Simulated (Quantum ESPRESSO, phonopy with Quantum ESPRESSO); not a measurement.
# AlP (F-43m): a volume series of phonon spectra, part 6 of 8

Which modes of AlP drive its thermal expansion?

Experimental results on record:
- heat capacity C_P per formula unit 42 J/mol/K and bulk modulus 86 GPa near room temperature (given in “High-Throughput Prediction of Finite-Temperature Properties using the Quasi-Harmonic Approximation”, 2016, arXiv:1603.06924)

Quantum ESPRESSO 7.5; DFT LDA, scalar-relativistic, plane waves, GBRV ultrasoft pseudopotentials.

So far. Step 5 (Born charges and dielectric tensor): The Born charges sum to zero within 0.053 e; the rest is removed before use. Acoustic frequencies in this log differ from zero by the error of the sum rule, which ph.x does not impose. Step 6 (A displaced supercell): At this level the gap is 1.41 eV on the k-mesh of the self-consistent run, which can miss the band edges.

The database entry behind the starting cell differs from later determinations by our own check (0.1 to 0.3 % short, probably kX units), so it need not match the best structure at ambient conditions.

## (8) Lattice dynamics at this volume, V/V0 1

This step: DFT LDA, scalar-relativistic, plane waves, GBRV ultrasoft pseudopotentials (phonopy with Quantum ESPRESSO 4.10.0 / 7.5).

The job ended after 8.3 min (8 threads of Arm Neoverse V1, shared host; 66 min of CPU time).

Numbers from this step:

| Item | Value |
| --- | --- |
| point group | -43m |
| highest frequency | 494 cm⁻¹ |
| Debye temperature from the second moment | 616 K |
| lowest frequency on the path | 0 cm⁻¹ |
| zero-point energy | 0.1129 eV/cell |
| Γ frequencies | 0, 0, 0, 441.8, 441.8, 441.8 cm⁻¹ (negative: imaginary) |

Phonopy, LO-TO term from ph.x's tensors. Phonon branches along the path, in cm⁻¹:

| point | branch 1 | branch 2 | branch 3 | branch 4 | branch 5 | branch 6 |
| --- | --- | --- | --- | --- | --- | --- |
| Γ | 0 | 0 | 0 | 442 | 442 | 494 |
| halfway | 113 | 113 | 217 | 426 | 426 | 472 |
| X | 141 | 141 | 360 | 408 | 408 | 408 |
| halfway | 141 | 157 | 350 | 392 | 410 | 422 |
| U | 139 | 189 | 331 | 374 | 413 | 434 |
| jump to K | 139 | 189 | 331 | 374 | 413 | 434 |
| halfway | 92 | 141 | 226 | 432 | 434 | 450 |
| Γ | 0 | 0 | 0 | 442 | 442 | 494 |
| halfway | 80 | 80 | 213 | 434 | 434 | 466 |
| L | 106 | 106 | 338 | 401 | 426 | 426 |
| halfway | 131 | 172 | 319 | 382 | 421 | 434 |
| W | 172 | 174 | 328 | 368 | 423 | 425 |
| halfway | 156 | 157 | 344 | 384 | 417 | 421 |
| X | 141 | 141 | 360 | 408 | 408 | 408 |

The phonon branches as a text plot (rows in cm⁻¹):

```
    484 |*****                     *********
    463 |     ****               **         *
    443 |*****    *       *********************      ***
    422 |     ******* ***********            ********************
    401 |          *******  **                  *****          **
    381 |               ****                         ****   ***
    360 |            ***                                 ***   **
    340 |          **   ***                      ****       ***
    319 |                  *                    *    *******
    298 |         *         **                 *
    278 |
    257 |       **            **             **
    237 |
    216 |     **                *           *
    196 |                 ****                          *
    175 |    *          **    ** **        *          ** ****
    154 |             **                             *  **   ***
    134 |       **************  *  **               * **        *
    113 |  ** **              ** **      **     ******
     93 |    *                  *            ***
     72 |  **                    *****     **
     51 | *                        **   ***
     31 | *                          *  *
     10 |*                            **
         Γ           X  U|K            Γ         L        W     X
```

Harmonic. Thermo, by row:

```csv
T (K),F_vib (meV/atom),S (J/mol-atom/K),C_V (J/mol-atom/K)
0,56.47,0,0
50,56.31,1.196,3.065
100,54.76,5.002,8.45
150,51.04,9.366,13.23
200,45.06,13.68,16.7
250,36.92,17.67,19
300,26.81,21.28,20.52
350,14.93,24.52,21.55
400,1.45,27.45,22.26
450,-13.47,30.1,22.78
500,-29.71,32.52,23.17
550,-47.15,34.75,23.46
600,-65.7,36.8,23.68
650,-85.26,38.7,23.86
700,-105.8,40.48,24.01
750,-127.2,42.14,24.12
800,-149.4,43.7,24.22
850,-172.5,45.17,24.3
900,-196.2,46.56,24.37
950,-220.7,47.88,24.43
1000,-245.8,49.13,24.47
```

The modes has structure finer than the step of the table below, so its rows give means over 25 cm⁻¹, whole bins alone (the curve runs from -10 to 518 cm⁻¹). Peaks (cm⁻¹: height): Al 139.4: 0.0160, 431.6: 0.0499; P 139.4: 0.0152, 318.7: 0.0141, 431.6: 0.0475.

Phonopy on the run's constants, 19x19x19 mesh, Gaussian sigma 3.8 cm⁻¹. Modes against wavenumber; means over each step; values in 1/cm⁻¹/cell:

| wavenumber (cm⁻¹) | Al | P |
| --- | --- | --- |
| 25 | 1.5e-4 | 1.8e-4 |
| 50 | 7.6e-4 | 8.7e-4 |
| 75 | 0.00202 | 0.00230 |
| 100 | 0.00593 | 0.00653 |
| 125 | 0.0120 | 0.0124 |
| 150 | 0.0114 | 0.0107 |
| 175 | 0.00755 | 0.00676 |
| 200 | 0.00251 | 0.00239 |
| 225 | 1.0e-3 | 0.00138 |
| 250 | 0.00139 | 0.00201 |
| 275 | 0.00211 | 0.00331 |
| 300 | 0.00327 | 0.00641 |
| 325 | 0.00303 | 0.00988 |
| 350 | 2.2e-4 | 0.00157 |
| 375 | 0.00780 | 0.00229 |
| 400 | 0.0102 | 0.00646 |
| 425 | 0.0375 | 0.0355 |
| 450 | 0.00824 | 0.00681 |
| 475 | 0.00257 | 0.00194 |
| 500 | 3.3e-4 | 2.8e-4 |

No LO-TO term. Modes at Γ, with each element's share of the kinetic energy:

| mode | frequency (cm⁻¹) | symmetry | Al % | P % |
| --- | --- | --- | --- | --- |
| 1 | 0.0 | T2 | 47 | 53 |
| 2 | 0.0 | T2 | 47 | 53 |
| 3 | 0.0 | T2 | 47 | 53 |
| 4 | 441.8 | T2 | 53 | 47 |
| 5 | 441.8 | T2 | 53 | 47 |
| 6 | 441.8 | T2 | 53 | 47 |

Displacements in mode 4 (441.8 cm⁻¹), the largest set to 1:
```
Al1  1.00  0.00  0.00
P2  -0.87  0.00  0.00
```

No mode is imaginary beyond numerical noise along the path.

The time given is that of the 2 pw.x runs on displaced cells behind this step.

The supercell is 9.4 Å across at its narrowest and was not tested against a larger one: only its own wavevectors are exact, and acoustic branches between them, with the entropy at low temperature, can be off.

## (9) Ground state at this cell, V/V0 1.015

A tight ground state at this cell gives the energy of this member; its pressure is the stress at this cutoff, which can carry an offset from the finite basis.

This step: DFT LDA, scalar-relativistic, plane waves, GBRV ultrasoft pseudopotentials (Quantum ESPRESSO 7.5).

System of this step: AlP. The structure is cubic, space group F-43m (No. 216). The conventional cell has a = 5.460 Å, b = 5.460 Å, c = 5.460 Å, α = 90.00°, β = 90.00°, γ = 90.00°. Nearest to Al lie 4 P at 2.36 Å. P has 4 Al at 2.36 Å nearest. Farther neighbours are not listed.

File scf.in:

```
 &control
    calculation='scf',
    prefix='x',
    outdir='./tmp',
    pseudo_dir='./pseudo',
    tprnfor=.true.,
    tstress=.true.,
 /
 &system
    ibrav=0,
    nat=2,
    ntyp=2,
    ecutwfc=30.0,
    ecutrho=180.0,
    occupations='fixed',
    nbnd=6,
 /
 &electrons
    conv_thr=1.0d-12,
    mixing_beta=0.7,
    electron_maxstep=100,
 /
ATOMIC_SPECIES
 Al     26.9815  Al.upf
 P      30.9738  P.upf
CELL_PARAMETERS angstrom
     0.000000000    2.729794810    2.729794810
     2.729794810    0.000000000    2.729794810
     2.729794810    2.729794810    0.000000000
ATOMIC_POSITIONS crystal
 Al     0.000000000   0.000000000   0.000000000
 P      0.250000000   0.250000000   0.250000000
K_POINTS automatic
 8 8 8 0 0 0
```

The run is started by

```sh
OMP_NUM_THREADS=1 mpirun -n 8 pw.x -nk 8 -in scf.in > scf.out
```

What it wrote:

```text
[banner, memory and clock lines left out]
Program PWSCF v.7.5

     Message from routine setup:
     using ibrav=0 with symmetry is DISCOURAGED, use correct ibrav instead

     G-vector sticks info

     bravais-lattice index     =            0
     lattice parameter (alat)  =       7.2953  a.u.
     unit-cell volume          =     274.5469 (a.u.)^3
     number of atoms/cell      =            2
     number of atomic types    =            2
     number of electrons       =         8.00
[...]
atom    2 type  2   force =    -0.00000000   -0.00000000    0.00000000

     Total force =     0.000000     Total SCF correction =     0.000000

     Computing stress (Cartesian axis) and pressure

          total   stress  (Ry/bohr**3)                   (kbar)     P=      -12.95
[...]
0.00000000  -0.00008803   0.00000000            0.00      -12.95        0.00
   0.00000000   0.00000000  -0.00008803            0.00        0.00      -12.95

     XML data file, charge density, pseudopotentials, collected wavefunctions
[key lines of the parts left out:]
!    total energy              =     -22.29304649 Ry
convergence has been achieved in  10 iterations
```

The job ended after 1.4 s (8 MPI ranks; 11 s of CPU time).

At this level the gap is 1.44 eV on the k-mesh of the self-consistent run, which can miss the band edges.

## (10) Zone-centre response

In a polar crystal the Born charges and ε∞ give the long-range dipole term that a finite supercell misses. They are those of this k-mesh and were not tested on a denser one; where the gap is small they converge slowly, and the LO modes with them.

File ph.in:

```
phonons
 &inputph
    prefix='x',
    outdir='./tmp',
    fildyn='x.dyn',
    tr2_ph=1.0d-18,
    epsil=.true.,
 /
0.000000000 0.000000000 0.000000000
```

scf.in is that of step 9.

The run is started by

```sh
OMP_NUM_THREADS=1 mpirun -n 8 ph.x -nk 8 -in ph.in > ph.out
```

What it wrote:

```text
[banner, memory and clock lines left out]
Program PHONON v.7.5

     ./tmp/x.save/

     IMPORTANT: XC functional enforced from input :
     Exchange-correlation= PZ
                           (   1   1   0   0   0   0   0)
     Any further DFT definition will be discarded
     Please, verify this is what you really want

     G-vector sticks info

     Reading collected, re-writing distributed wavefunctions in ./tmp/

     Number and degeneracy of irreps per q-point
       N         xq(1)         xq(2)         xq(3)   N irreps
[...]
freq (    1) =      -0.267346 [THz] =      -8.917686 [cm-1]
     freq (    2) =      -0.267346 [THz] =      -8.917686 [cm-1]
     freq (    3) =      -0.267346 [THz] =      -8.917686 [cm-1]
     freq (    4) =      12.998483 [THz] =     433.582719 [cm-1]
     freq (    5) =      12.998483 [THz] =     433.582719 [cm-1]
     freq (    6) =      12.998483 [THz] =     433.582719 [cm-1]
 **************************************************************************

     Mode symmetry, T_d (-43m)  point group:

     freq (   1-   3) =         -8.9  [cm-1]   --> T_2  G_15 P_4   I+R
     freq (   4-   6) =        433.6  [cm-1]   --> T_2  G_15 P_4   I+R
```

Elapsed: 10 s, on 8 MPI ranks; 80 s of CPU time.

ε∞:

```
8.66 0.00 0.00
0.00 8.66 0.00
0.00 0.00 8.66
```

The Born charges sum to zero within 0.052 e; the rest is removed before use. Acoustic frequencies in this log differ from zero by the error of the sum rule, which ph.x does not impose.

## (11) A displaced supercell

One atom (for the harmonic constants) or a pair of atoms (for the cubic ones) is moved by a few hundredths of an ångström; the forces on all atoms give a column of force constants. The threshold is tight because the forces are small.

System of this step: AlP. The cell holds 54 atoms: 27 Al and 27 P. Cell: a = 11.582 Å, b = 11.582 Å, c = 11.582 Å, α = 60.0°, β = 60.0°, γ = 60.0°. It derives from AlP, repeated 3×3×3.

File disp-00001.in:

```
 &control
    calculation='scf',
    prefix='x',
    outdir='./tmp',
    pseudo_dir='./pseudo',
    tprnfor=.true.,
    disk_io='none',
 /
 &system
    ibrav=0,
    nat=54,
    ntyp=2,
    ecutwfc=30.0,
    ecutrho=180.0,
    occupations='fixed',
    nbnd=110,
 /
 &electrons
    conv_thr=1.0d-11,
    mixing_beta=0.7,
    electron_maxstep=100,
 /
ATOMIC_SPECIES
 Al     26.9815  Al.upf
 P      30.9738  P.upf
CELL_PARAMETERS angstrom
     0.000000000    8.189384430    8.189384430
     8.189384430    0.000000000    8.189384430
     8.189384430    8.189384430    0.000000000
ATOMIC_POSITIONS crystal
 Al     0.001726886   0.000000000   0.000000000
 Al     0.333333333   0.000000000   0.000000000
 Al     0.666666667   0.000000000   0.000000000
 Al     0.000000000   0.333333333   0.000000000
 Al     0.333333333   0.333333333   0.000000000
 Al     0.666666667   0.333333333   0.000000000
 Al     0.000000000   0.666666667   0.000000000
 Al     0.333333333   0.666666667   0.000000000
 Al     0.666666667   0.666666667   0.000000000
 Al     0.000000000   0.000000000   0.333333333
 Al     0.333333333   0.000000000   0.333333333
 Al     0.666666667   0.000000000   0.333333333
 Al     0.000000000   0.333333333   0.333333333
 Al     0.333333333   0.333333333   0.333333333
 Al     0.666666667   0.333333333   0.333333333
 Al     0.000000000   0.666666667   0.333333333
 Al     0.333333333   0.666666667   0.333333333
 Al     0.666666667   0.666666667   0.333333333
 Al     0.000000000   0.000000000   0.666666667
 Al     0.333333333   0.000000000   0.666666667
 Al     0.666666667   0.000000000   0.666666667
 Al     0.000000000   0.333333333   0.666666667
 Al     0.333333333   0.333333333   0.666666667
 Al     0.666666667   0.333333333   0.666666667
 Al     0.000000000   0.666666667   0.666666667
 Al     0.333333333   0.666666667   0.666666667
 Al     0.666666667   0.666666667   0.666666667
 P      0.083333333   0.083333333   0.083333333
 P      0.416666667   0.083333333   0.083333333
 P      0.750000000   0.083333333   0.083333333
 P      0.083333333   0.416666667   0.083333333
 P      0.416666667   0.416666667   0.083333333
 P      0.750000000   0.416666667   0.083333333
 P      0.083333333   0.750000000   0.083333333
 P      0.416666667   0.750000000   0.083333333
 P      0.750000000   0.750000000   0.083333333
 P      0.083333333   0.083333333   0.416666667
 P      0.416666667   0.083333333   0.416666667
 P      0.750000000   0.083333333   0.416666667
 P      0.083333333   0.416666667   0.416666667
 P      0.416666667   0.416666667   0.416666667
 P      0.750000000   0.416666667   0.416666667
 P      0.083333333   0.750000000   0.416666667
 P      0.416666667   0.750000000   0.416666667
 P      0.750000000   0.750000000   0.416666667
 P      0.083333333   0.083333333   0.750000000
 P      0.416666667   0.083333333   0.750000000
 P      0.750000000   0.083333333   0.750000000
 P      0.083333333   0.416666667   0.750000000
 P      0.416666667   0.416666667   0.750000000
 P      0.750000000   0.416666667   0.750000000
 P      0.083333333   0.750000000   0.750000000
 P      0.416666667   0.750000000   0.750000000
 P      0.750000000   0.750000000   0.750000000
K_POINTS automatic
 2 2 2 0 0 0
```

The run is started by

```sh
OMP_NUM_THREADS=1 mpirun -n 4 pw.x -nk 4 -in disp-00001.in > disp-00001.out
```

What it wrote:

```text
[banner, memory and clock lines left out]
Program PWSCF v.7.5

     Message from routine setup:
     using ibrav=0 with symmetry is DISCOURAGED, use correct ibrav instead

     G-vector sticks info

     bravais-lattice index     =            0
     lattice parameter (alat)  =      21.8859  a.u.
     unit-cell volume          =    7412.7674 (a.u.)^3
     number of atoms/cell      =           54
     number of atomic types    =            2
     number of electrons       =       216.00
[...]
atom    1 type  1   force =    -0.00022486   -0.00596346   -0.00596346
     atom    2 type  1   force =    -0.00017009    0.00039716    0.00039716
     atom    3 type  1   force =     0.00017367    0.00039165    0.00039165
[...]
atom   53 type  2   force =     0.00003532    0.00000824    0.00000824
     atom   54 type  2   force =     0.00000008   -0.00001131   -0.00001131

     Total force =     0.010305     Total SCF correction =     0.000003
     Message from routine punch:
     Nothing written, as per user request (disk_io='none')
[key lines of the parts left out:]
!    total energy              =    -601.89504555 Ry
convergence has been achieved in  17 iterations
```

Wall time 8.5 min (4 MPI ranks); 34 min of CPU time.

## (12) Phonons, V/V0 1.015

This step: DFT LDA, scalar-relativistic, plane waves, GBRV ultrasoft pseudopotentials (phonopy with Quantum ESPRESSO 4.10.0 / 7.5).

It took 8.6 min on 8 threads; 68 min of CPU time.

No mode is imaginary beyond numerical noise along the path. The highest zone-centre mode (no LO–TO term) moved by -1.8 % for a volume change of +1.5 %.

The time given is that of the 2 pw.x runs on displaced cells behind this step.

## (13) Self-consistent run, V/V0 0.985

A tight ground state at this cell gives the energy of this member; its pressure is the stress at this cutoff, which can carry an offset from the finite basis.

This step: DFT LDA, scalar-relativistic, plane waves, GBRV ultrasoft pseudopotentials (Quantum ESPRESSO 7.5).

System of this step: AlP. It takes space group F-43m (No. 216, cubic). Conventional cell: a = 5.405 Å, b = 5.405 Å, c = 5.405 Å, α = 90.00°, β = 90.00°, γ = 90.00°. Nearest to Al lie 4 P at 2.34 Å. Nearest to P lie 4 Al at 2.34 Å. Farther neighbours are not listed.

Changes to scf.in since step 10:

```diff
@@ -26,5 +26,5 @@
 CELL_PARAMETERS angstrom
-     0.000000000    2.729794810    2.729794810
-     2.729794810    0.000000000    2.729794810
-     2.729794810    2.729794810    0.000000000
+     0.000000000    2.702630871    2.702630871
+     2.702630871    0.000000000    2.702630871
+     2.702630871    2.702630871    0.000000000
 ATOMIC_POSITIONS crystal
```

The run is started by

```sh
OMP_NUM_THREADS=1 mpirun -n 8 pw.x -nk 8 -in scf.in > scf.out
```

What it wrote:

```text
[banner, memory and clock lines left out]
Program PWSCF v.7.5

     Message from routine setup:
     using ibrav=0 with symmetry is DISCOURAGED, use correct ibrav instead

     G-vector sticks info

     bravais-lattice index     =            0
     lattice parameter (alat)  =       7.2227  a.u.
     unit-cell volume          =     266.4323 (a.u.)^3
     number of atoms/cell      =            2
     number of atomic types    =            2
     number of electrons       =         8.00
[...]
atom    2 type  2   force =    -0.00000000   -0.00000000    0.00000000

     Total force =     0.000000     Total SCF correction =     0.000000

     Computing stress (Cartesian axis) and pressure

          total   stress  (Ry/bohr**3)                   (kbar)     P=       14.09
[...]
-0.00000000   0.00009579   0.00000000           -0.00       14.09        0.00
  -0.00000000   0.00000000   0.00009579           -0.00        0.00       14.09

     XML data file, charge density, pseudopotentials, collected wavefunctions
[key lines of the parts left out:]
!    total energy              =     -22.29303101 Ry
convergence has been achieved in   9 iterations
```

Run time: 1.4 s. Hardware: 8 MPI ranks; 10 s of CPU time.

The run ends at a pressure of 1.41 GPa.

## (14) Born charges and dielectric tensor

In a polar crystal the Born charges and ε∞ give the long-range dipole term that a finite supercell misses. They are those of this k-mesh and were not tested on a denser one; where the gap is small they converge slowly, and the LO modes with them.

ph.in is that of step 10.

scf.in is that of step 13.

The run is started by

```sh
OMP_NUM_THREADS=1 mpirun -n 8 ph.x -nk 8 -in ph.in > ph.out
```

What it wrote:

```text
[banner, memory and clock lines left out]
Program PHONON v.7.5

     ./tmp/x.save/

     IMPORTANT: XC functional enforced from input :
     Exchange-correlation= PZ
                           (   1   1   0   0   0   0   0)
     Any further DFT definition will be discarded
     Please, verify this is what you really want

     G-vector sticks info

     Reading collected, re-writing distributed wavefunctions in ./tmp/

     Number and degeneracy of irreps per q-point
       N         xq(1)         xq(2)         xq(3)   N irreps
[...]
freq (    1) =      -0.184389 [THz] =      -6.150558 [cm-1]
     freq (    2) =      -0.184389 [THz] =      -6.150558 [cm-1]
     freq (    3) =      -0.184389 [THz] =      -6.150558 [cm-1]
     freq (    4) =      13.481940 [THz] =     449.709119 [cm-1]
     freq (    5) =      13.481940 [THz] =     449.709119 [cm-1]
     freq (    6) =      13.481940 [THz] =     449.709119 [cm-1]
 **************************************************************************

     Mode symmetry, T_d (-43m)  point group:

     freq (   1-   3) =         -6.2  [cm-1]   --> T_2  G_15 P_4   I+R
     freq (   4-   6) =        449.7  [cm-1]   --> T_2  G_15 P_4   I+R
```

It took 10 s on 8 MPI ranks.

The Born charges sum to zero within 0.053 e; the rest is removed before use. Acoustic frequencies in this log differ from zero by the error of the sum rule, which ph.x does not impose.

## (15) Forces on a displaced cell

One atom (for the harmonic constants) or a pair of atoms (for the cubic ones) is moved by a few hundredths of an ångström; the forces on all atoms give a column of force constants. The threshold is tight because the forces are small.

System of this step: AlP. The cell holds 54 atoms: 27 Al and 27 P. Cell: a = 11.466 Å, b = 11.466 Å, c = 11.466 Å, α = 60.0°, β = 60.0°, γ = 60.0°. It derives from AlP, repeated 3×3×3.

Changes to disp-00001.in since step 11:

```diff
@@ -26,7 +26,7 @@
 CELL_PARAMETERS angstrom
-     0.000000000    8.189384430    8.189384430
-     8.189384430    0.000000000    8.189384430
-     8.189384430    8.189384430    0.000000000
+     0.000000000    8.107892612    8.107892612
+     8.107892612    0.000000000    8.107892612
+     8.107892612    8.107892612    0.000000000
 ATOMIC_POSITIONS crystal
- Al     0.001726886   0.000000000   0.000000000
+ Al     0.001744243   0.000000000   0.000000000
  Al     0.333333333   0.000000000   0.000000000
```

The run is started by

```sh
OMP_NUM_THREADS=1 mpirun -n 4 pw.x -nk 4 -in disp-00001.in > disp-00001.out
```

What it wrote:

```text
[banner, memory and clock lines left out]
Program PWSCF v.7.5

     Message from routine setup:
     using ibrav=0 with symmetry is DISCOURAGED, use correct ibrav instead

     G-vector sticks info

     bravais-lattice index     =            0
     lattice parameter (alat)  =      21.6682  a.u.
     unit-cell volume          =    7193.6708 (a.u.)^3
     number of atoms/cell      =           54
     number of atomic types    =            2
     number of electrons       =       216.00
[...]
atom    1 type  1   force =    -0.00024646   -0.00641924   -0.00641924
     atom    2 type  1   force =    -0.00016967    0.00040820    0.00040820
     atom    3 type  1   force =     0.00017328    0.00040254    0.00040254
[...]
atom   53 type  2   force =     0.00003613    0.00000792    0.00000792
     atom   54 type  2   force =     0.00000004   -0.00001152   -0.00001152

     Total force =     0.011171     Total SCF correction =     0.000003
     Message from routine punch:
     Nothing written, as per user request (disk_io='none')
[key lines of the parts left out:]
!    total energy              =    -601.89404912 Ry
convergence has been achieved in  15 iterations
```

Run time: 7.9 min. Hardware: 4 MPI ranks.

(Part 6 of 8 ends here.)

[Logs are printed without paths, hosts, clocks, repeated set-up lines and the standing remarks that a program may print on its own settings, such as how far it seeks lower states.]

[Hosts, paths, dates, database ids (printed as entryN), source tags and the programs' standing remarks are cut or masked in the printed files.]

[A step with changed settings may run another functional than the one named; its input shows which.]

[Of the runs on displaced cells, only some may be shown.]
